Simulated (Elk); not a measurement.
# Does CeMnNi4 carry moments in Elk?

Aim: find out whether CeMnNi4 carries moments when they start parallel, and what they gain.

Program: Elk 11.2.3 (patched build). Level of theory: PBE with U = 6.00 eV on Ce f; all-electron APW+lo, Dirac cores, scalar-relativistic bands. Results are calculated unless marked as measured.

### Step 1. The starting structure

It takes space group F-43m (No. 216, cubic). Conventional cell: a = 6.934 Å, b = 6.934 Å, c = 6.934 Å, α = 90.00°, β = 90.00°, γ = 90.00°. Ce has 12 Ni at 2.88 Å and 4 Mn at 3.00 Å nearest. Nearest to Mn lie 12 Ni at 2.87 Å and 4 Ce at 3.00 Å. Nearest to Ni lie 6 Ni at 2.43 to 2.48 Å and 3 Mn at 2.87 Å and 3 Ce at 2.88 Å. Farther neighbours are not listed.

As a file:

```cif
data_structure
_symmetry_space_group_name_H-M 'P 1'
_symmetry_Int_Tables_number 1
_cell_length_a 4.9032
_cell_length_b 4.9032
_cell_length_c 4.9032
_cell_angle_alpha 60.000
_cell_angle_beta 60.000
_cell_angle_gamma 60.000
_cell_volume 83.35
loop_
_atom_site_label
_atom_site_type_symbol
_atom_site_fract_x
_atom_site_fract_y
_atom_site_fract_z
_atom_site_occupancy
Ce1 Ce 0.00000 0.00000 0.00000 1
Mn2 Mn 0.75000 0.75000 0.75000 1
Ni3 Ni 0.37620 0.37620 0.37620 1
Ni4 Ni 0.87139 0.37620 0.37620 1
Ni5 Ni 0.37620 0.37620 0.87139 1
Ni6 Ni 0.37620 0.87139 0.37620 1
```

The cell comes from a database of computed structures and need not be the stable phase.

### Step 2. Order 1, typed as ferro ++++++

The parallel start comes first: it fits the smallest cell, keeps the most symmetry and shows whether parallel moments form. A Hubbard term is added for the open shell, at a value in common use.

The last three numbers of an atom's line are a seed field in its sphere. It points against the wanted moment and shrinks by the factor reducebf each loop.

elk.in reads:

```
tasks
  0
  33
  73

xctype
  20

rgkmax
  7.0

nempty
  8

swidth
  0.003675

reducebf
  0.6

epsengy
  1e-05

maxscl
  100

lmaxi
  3

spinpol
  .true.

sppath
  './'

avec
  0.00000000000 6.55178062956 6.55178062956
  6.55178062956 0.00000000000 6.55178062956
  6.55178062956 6.55178062956 0.00000000000

atoms
  3
  'Ce.in'
  1
  0.0000000000 0.0000000000 0.0000000000   0.000000 0.000000 -0.100000
  'Mn.in'
  1
  0.7500000000 0.7500000000 0.7500000000   0.000000 0.000000 -0.350000
  'Ni.in'
  4
  0.3762046700 0.3762046700 0.3762046700   0.000000 0.000000 -0.100000
  0.8713860000 0.3762046700 0.3762046700   0.000000 0.000000 -0.100000
  0.3762046700 0.3762046700 0.8713860000   0.000000 0.000000 -0.100000
  0.3762046700 0.8713860000 0.3762046700   0.000000 0.000000 -0.100000

ngridk
  8 8 8

dft+u
  1 1
  1 3 0.220496 0.000000

plot3d
  0 0 0
  1 0 0
  0 1 0
  0 0 1
  25 25 25
```

Run with:

```sh
> OMP_NUM_THREADS=4 elk
```

Numbers of over 12 decimals in the logs are rounded to 6 here.

Output:

```text
Warning(init1): few empty states an atom for a second variation :    8.000000000
 they are its basis, with spin, DFT+U, afieldc (12 by default), in Hartree-Fock and RDMFT; 30 and more for pressures
Warning(gndstate): core states of species 1 leak from the muffin-tin :   0.1129094238E-03
Warning(gndstate): core states of species 3 leak from the muffin-tin :   0.5574513131E-03
Warning(gndstate): forces or DFT+U at lmaxo under 8 : 6
  [figures from our tests cut]: type lmaxo 8 and lmaxapw 10

--- INFO.OUT ---
┌─────────────────────────┐
│ Elk code version 11.2.3 │
└─────────────────────────┘

All units are atomic (Hartree, Bohr, etc.)

┌─────────────────────────────────────────────────┐
│ Ground-state run starting from atomic densities │
└─────────────────────────────────────────────────┘

Lattice vectors :
   0.000000000       6.551780630       6.551780630
   6.551780630       0.000000000       6.551780630
   6.551780630       6.551780630       0.000000000

Reciprocal lattice vectors :
 -0.4795021127      0.4795021127      0.4795021127
  0.4795021127     -0.4795021127      0.4795021127
  0.4795021127      0.4795021127     -0.4795021127

Unit cell volume      :    562.4812354
Brillouin zone volume :   0.4409928685

Muffin-tin inner radius fraction :   0.1000000000E-01

Nuclei treated as point charges

Species : 1 (Ce)
 parameters loaded from : Ce.in
 name : cerium
 nuclear charge    :   -58.00000000
 electronic charge :    58.00000000
 atomic mass :    255415.8431
 muffin-tin radius :    2.800000000
 number of radial points in muffin-tin :   1393
 inner part over the whole radius :   0.9900370278E-02
 number on inner part of muffin-tin    :    996
 approximate nuclear radius :   0.9281611070E-04
 number of mesh points to nuclear radius :    506
 atomic positions (lattice), magnetic fields (Cartesian) :
  1 :   0.00000000  0.00000000  0.00000000    0.00000000  0.00000000 -0.10000000

Species : 2 (Mn)
 parameters loaded from : Mn.in
 name : manganese
 nuclear charge    :   -25.00000000
 electronic charge :    25.00000000
 atomic mass :    100145.9370
 muffin-tin radius :    2.400000000
 number of radial points in muffin-tin :    993
 inner part over the whole radius :   0.9953723401E-02
 number on inner part of muffin-tin    :    700
 approximate nuclear radius :   0.7074591925E-04
 number of mesh points to nuclear radius :    330
 atomic positions (lattice), magnetic fields (Cartesian) :
  1 :   0.75000000  0.75000000  0.75000000    0.00000000  0.00000000 -0.35000000

Species : 3 (Ni)
 parameters loaded from : Ni.in
 name : nickel
 nuclear charge    :   -28.00000000
 electronic charge :    28.00000000
 atomic mass :    106991.5231
 muffin-tin radius :    2.269080281
 number of radial points in muffin-tin :    993
 inner part over the whole radius :   0.9952043522E-02
 number on inner part of muffin-tin    :    700
 approximate nuclear radius :   0.7325707712E-04
 number of mesh points to nuclear radius :    336
 atomic positions (lattice), magnetic fields (Cartesian) :
  1 :   0.37620467  0.37620467  0.37620467    0.00000000  0.00000000 -0.10000000
  2 :   0.87138600  0.37620467  0.37620467    0.00000000  0.00000000 -0.10000000
  3 :   0.37620467  0.37620467  0.87138600    0.00000000  0.00000000 -0.10000000
  4 :   0.37620467  0.87138600  0.37620467    0.00000000  0.00000000 -0.10000000

Total number of atoms per unit cell :    6
Total muffin-tin volume :    345.6065424
 ratio of muffin-tin to unit cell volume :   0.6144321279

Spin treatment :
 spin-polarised
 global magnetic field (Cartesian) :    0.000000000       0.000000000       0.000000000
 collinear magnetisation in z-direction

Number of Bravais lattice symmetries :   48
Number of crystal symmetries         :   24
Crystal has no inversion symmetry
Complex Hermitian eigensolver will be used

k-point grid :      8     8     8
k-point offset :    0.000000000       0.000000000       0.000000000
k-point set is reduced with full crystal symmetry group
Total number of k-points :       43

Muffin-tin radius times maximum |G+k| :    7.000000000
 using average radius
Maximum |G+k| for APW functions       :    2.941934385
Maximum (1/2)|G+k|²                   :    4.327488963
Maximum |G| for potential and density :    12.00000000
Constant for pseudocharge density :    8
 order of it for each species :   15  15  15
 order of it for pair densities of each species (exact exchange by exxq0 0: 15) :   14  10   8
Radial integration step length :    1

G-vector grid sizes :     36    36    36
Number of G-vectors :    16361

Maximum angular momentum used for
 APW functions            :    8
 outer part of muffin-tin :    6
 inner part of muffin-tin :    3

Total nuclear charge    :   -195.0000000
Total core charge       :    104.0000000
Total valence charge    :    91.00000000
Total excess charge     :    0.000000000
Total electronic charge :    195.0000000

Effective Wigner radius, rₛ :   0.8830696104

Number of empty states         :     48
Total number of valence states :    188
Total number of core states    :    104

Third-order local-orbitals added for an l without core states : T
Total number of local-orbitals :    138

Exchange-correlation functional :     20     0     0
 Perdew-Burke-Ernzerhof, Phys. Rev. Lett. 77, 3865 (1996)
 gradient requirement :    1
 generalised gradient approximation (GGA)

DFT+U calculation
 fully localised limit (FLL)
 see Phys. Rev. B 52, R5467 (1995)
 species : 1 (Ce), l = 3, U =   0.22049600, J =   0.00000000

Smearing type :    3
 Fermi-Dirac
Smearing width :   0.3675000000E-02
Effective electronic temperature (K) :    1160.473216

Mixing type :    3
 Broyden mixing, J. Phys. A: Math. Gen. 17, L317 (1984)

Kohn-Sham potential initialised from atomic data

┌──────────────────────────────┐
│ Self-consistent loop started │
└──────────────────────────────┘

┌─────────────────┐
│ Loop number : 1 │
└─────────────────┘

Energies :
 Fermi                       :     0.207673
 sum of occupied eigenvalues :     -9642.1860396624
 electron kinetic            :      16855.836253180
 core electron kinetic       :      16038.131835737
 Coulomb                     :     -32446.016359312
 Coulomb potential           :     -25833.814323082
 nuclear-nuclear             :     -2136.5109799106
 electron-nuclear            :     -34852.215786423
 Hartree                     :      4542.7104070220
 Madelung                    :     -19529.109197771
 xc potential                :     -663.86000711698
 xc effective B-field        :    -0.273261
 external B-field            :      0.000000
 exchange                    :     -507.45033394681
 correlation                 :     -9.715879
[...]
nuclear-nuclear             :     -2136.5109799106
 electron-nuclear            :     -34850.309272074
 Hartree                     :      4541.1925654606
 Madelung                    :     -19528.147615930
 xc potential                :     -668.86912722522
 xc effective B-field        :    -0.276819
 external B-field            :      0.000000
 exchange                    :     -507.37783229888
 correlation                 :     -9.715130
 DFT+U                       :     0.67389693468489E-04
 electron entropic           :    -0.54827897155115E-02
 total energy                :     -16100.797126149
 (external B-field energy excluded from total)

Density of states at Fermi energy :    125.7334469
 (states/Hartree/unit cell)

Estimated indirect band gap :   0.1756148337E-03
 from k-point 32 to k-point 4
Estimated direct band gap   :   0.7775349245E-03
 at k-point 2

Charges :
 core                        :    104.0000000
 valence                     :    91.00000000
 interstitial                :    7.058193299
 muffin-tins (core leakage)
  species : 1 (Ce)
   atom 1                    :    54.57667961     (  0.1930626781E-03)
  species : 2 (Mn)
   atom 1                    :    23.30660336     ( -0.2246776116E-06)
  species : 3 (Ni)
   atom 1                    :    27.51463093     (  0.5599379633E-03)
   atom 2                    :    27.51463093     (  0.5599379633E-03)
   atom 3                    :    27.51463093     (  0.5599379633E-03)
   atom 4                    :    27.51463093     (  0.5599379633E-03)
 total in muffin-tins        :    187.9418067
 total calculated charge     :    194.9957790
 total charge                :    195.0000000
 error                       :   0.4220963824E-02

Moments :
 interstitial                :   0.4886901740E-02
 muffin-tins
  species : 1 (Ce)
   atom 1                    :   0.9664430290E-01
  species : 2 (Mn)
   atom 1                    :    3.452627334
  species : 3 (Ni)
   atom 1                    :   0.7205162885
   atom 2                    :   0.7205162885
   atom 3                    :   0.7205162885
   atom 4                    :   0.7205162885
 total in muffin-tins        :    6.431336790
 total moment                :    6.436223692

RMS change in Kohn-Sham potential (target) :    5.536525794     (  0.1000000000E-05)
Absolute change in total energy (target)   :    6.554477230     (  0.1000000000E-04)

[... loops 3 to 48 left out ...]

┌──────────────────┐
│ Loop number : 49 │
└──────────────────┘

Energies :
 Fermi                       :     0.335651
 sum of occupied eigenvalues :     -9637.1065125399
 electron kinetic            :      16864.952724207
 core electron kinetic       :      16045.041860950
 Coulomb                     :     -32455.273937475
 Coulomb potential           :     -25829.048400611
 nuclear-nuclear             :     -2136.5109799106
 electron-nuclear            :     -34876.223721578
 Hartree                     :      4557.4607640135
 Madelung                    :     -19540.749737170
 xc potential                :     -672.73212505569
 xc effective B-field        :    -0.278711
 external B-field            :      0.000000
 exchange                    :     -507.25902447785
 correlation                 :     -9.716216
 DFT+U                       :     0.29858413782027E-02
 electron entropic           :    -0.51202280303335E-02
 total energy                :     -16107.298587971
 (external B-field energy excluded from total)

Density of states at Fermi energy :    104.1476884
 (states/Hartree/unit cell)

Estimated indirect band gap :   0.1323287384E-02
 from k-point 33 to k-point 15
Estimated direct band gap   :   0.3370393645E-02
 at k-point 15

Charges :
 core                        :    104.0000000
 valence                     :    91.00000000
 interstitial                :    7.090218651
 muffin-tins (core leakage)
  species : 1 (Ce)
   atom 1                    :    55.94786026     (  0.1129094813E-03)
  species : 2 (Mn)
   atom 1                    :    23.65402747     ( -0.2246773168E-06)
  species : 3 (Ni)
   atom 1                    :    27.07697340     (  0.5574513039E-03)
   atom 2                    :    27.07697340     (  0.5574513039E-03)
   atom 3                    :    27.07697340     (  0.5574513039E-03)
   atom 4                    :    27.07697340     (  0.5574513039E-03)
 total in muffin-tins        :    187.9097813
 total calculated charge     :    194.9955152
 total charge                :    195.0000000
 error                       :   0.4484807730E-02

Moments :
 interstitial                :   0.6499721260E-01
 muffin-tins
  species : 1 (Ce)
   atom 1                    :  -0.1400872133
  species : 2 (Mn)
   atom 1                    :    3.806012888
  species : 3 (Ni)
   atom 1                    :   0.3002967562
   atom 2                    :   0.3002967562
   atom 3                    :   0.3002967562
   atom 4                    :   0.3002967562
 total in muffin-tins        :    4.867112700
 total moment                :    4.932109912

RMS change in Kohn-Sham potential (target) :   0.5325780626E-06 (  0.1000000000E-05)
Absolute change in total energy (target)   :   0.9754603525E-06 (  0.1000000000E-04)

Convergence targets achieved

┌──────────────────┐
│ Loop number : 50 │
└──────────────────┘

Energies :
 Fermi                       :     0.335651
 sum of occupied eigenvalues :     -9637.1065366107
 electron kinetic            :      16864.952733380
 core electron kinetic       :      16045.041871950
 Coulomb                     :     -32455.273945194
 Coulomb potential           :     -25829.048405127
 nuclear-nuclear             :     -2136.5109799106
 electron-nuclear            :     -34876.223733221
 Hartree                     :      4557.4607679376
 Madelung                    :     -19540.749742630
 xc potential                :     -672.73215551473
 xc effective B-field        :    -0.278710
 external B-field            :      0.000000
 exchange                    :     -507.25902388898
 correlation                 :     -9.716216
 DFT+U                       :     0.29858124812827E-02
 electron entropic           :    -0.51202511732885E-02
 total energy                :     -16107.298586034
 (external B-field energy excluded from total)

Density of states at Fermi energy :    104.1480525
 (states/Hartree/unit cell)

Estimated indirect band gap :   0.1323699938E-02
 from k-point 33 to k-point 15
Estimated direct band gap   :   0.3370713272E-02
 at k-point 15

Charges :
 core                        :    104.0000000
 valence                     :    91.00000000
 interstitial                :    7.090218616
 muffin-tins (core leakage)
  species : 1 (Ce)
   atom 1                    :    55.94786049     (  0.1129094238E-03)
  species : 2 (Mn)
   atom 1                    :    23.65402712     ( -0.2246773700E-06)
  species : 3 (Ni)
   atom 1                    :    27.07697345     (  0.5574513131E-03)
   atom 2                    :    27.07697345     (  0.5574513131E-03)
   atom 3                    :    27.07697345     (  0.5574513131E-03)
   atom 4                    :    27.07697345     (  0.5574513131E-03)
 total in muffin-tins        :    187.9097814
 total calculated charge     :    194.9955152
 total charge                :    195.0000000
 error                       :   0.4484809572E-02

Moments :
 interstitial                :   0.6500597621E-01
 muffin-tins
  species : 1 (Ce)
   atom 1                    :  -0.1400676465
  species : 2 (Mn)
   atom 1                    :    3.806010716
  species : 3 (Ni)
   atom 1                    :   0.3002882079
   atom 2                    :   0.3002882079
   atom 3                    :   0.3002882079
   atom 4                    :   0.3002882079
 total in muffin-tins        :    4.867095901
 total moment                :    4.932101878

┌──────────────────────────────┐
│ Self-consistent loop stopped │
└──────────────────────────────┘

Warning : core states of species 1 leak from the muffin-tin :   0.1129094238E-03

Warning : core states of species 3 leak from the muffin-tin :   0.5574513131E-03

Warning : forces or DFT+U at lmaxo under 8 : 6

Wrote STATE.OUT
```

The job ended after 31 min (4 threads of Arm Neoverse V1, shared host; peak memory 0.79 GiB).

Spin moment in the muffin-tin sphere by atom:

```csv
atom,spin moment in the muffin-tin sphere (μB)
Ce1,-0.14
Mn2,3.81
Ni3,0.30
Ni4,0.30
Ni5,0.30
Ni6,0.30
```

This step gave:

| Item | Value |
| --- | --- |
| density of states at the Fermi level | 3.827 states/eV/cell |
| moment between the spheres | 0.06501 μB |
| magnetization | 4.932 μB |
| final state | ferromagnetic |

The moments seeded on 1 Ce atom fell under 0.15 μB.

After 50 cycles the largest moment stands at 3.81 μB.

(Part 1 of 2 ends here.)

[Logs and program files are shortened in this print: banners, set-up blocks, solver, clock and traceback lines can be left out without a mark of their own.]

[Logs are printed without paths, hosts, clocks, repeated set-up lines and the standing remarks that a program may print on its own settings, such as how far it seeks lower states.]

[Hosts, paths, dates, database ids (printed as entryN), source tags and the programs' standing remarks are cut or masked in the printed files.]

[Where a cell is said to come from a database of computed structures, the database is the Materials Project.]
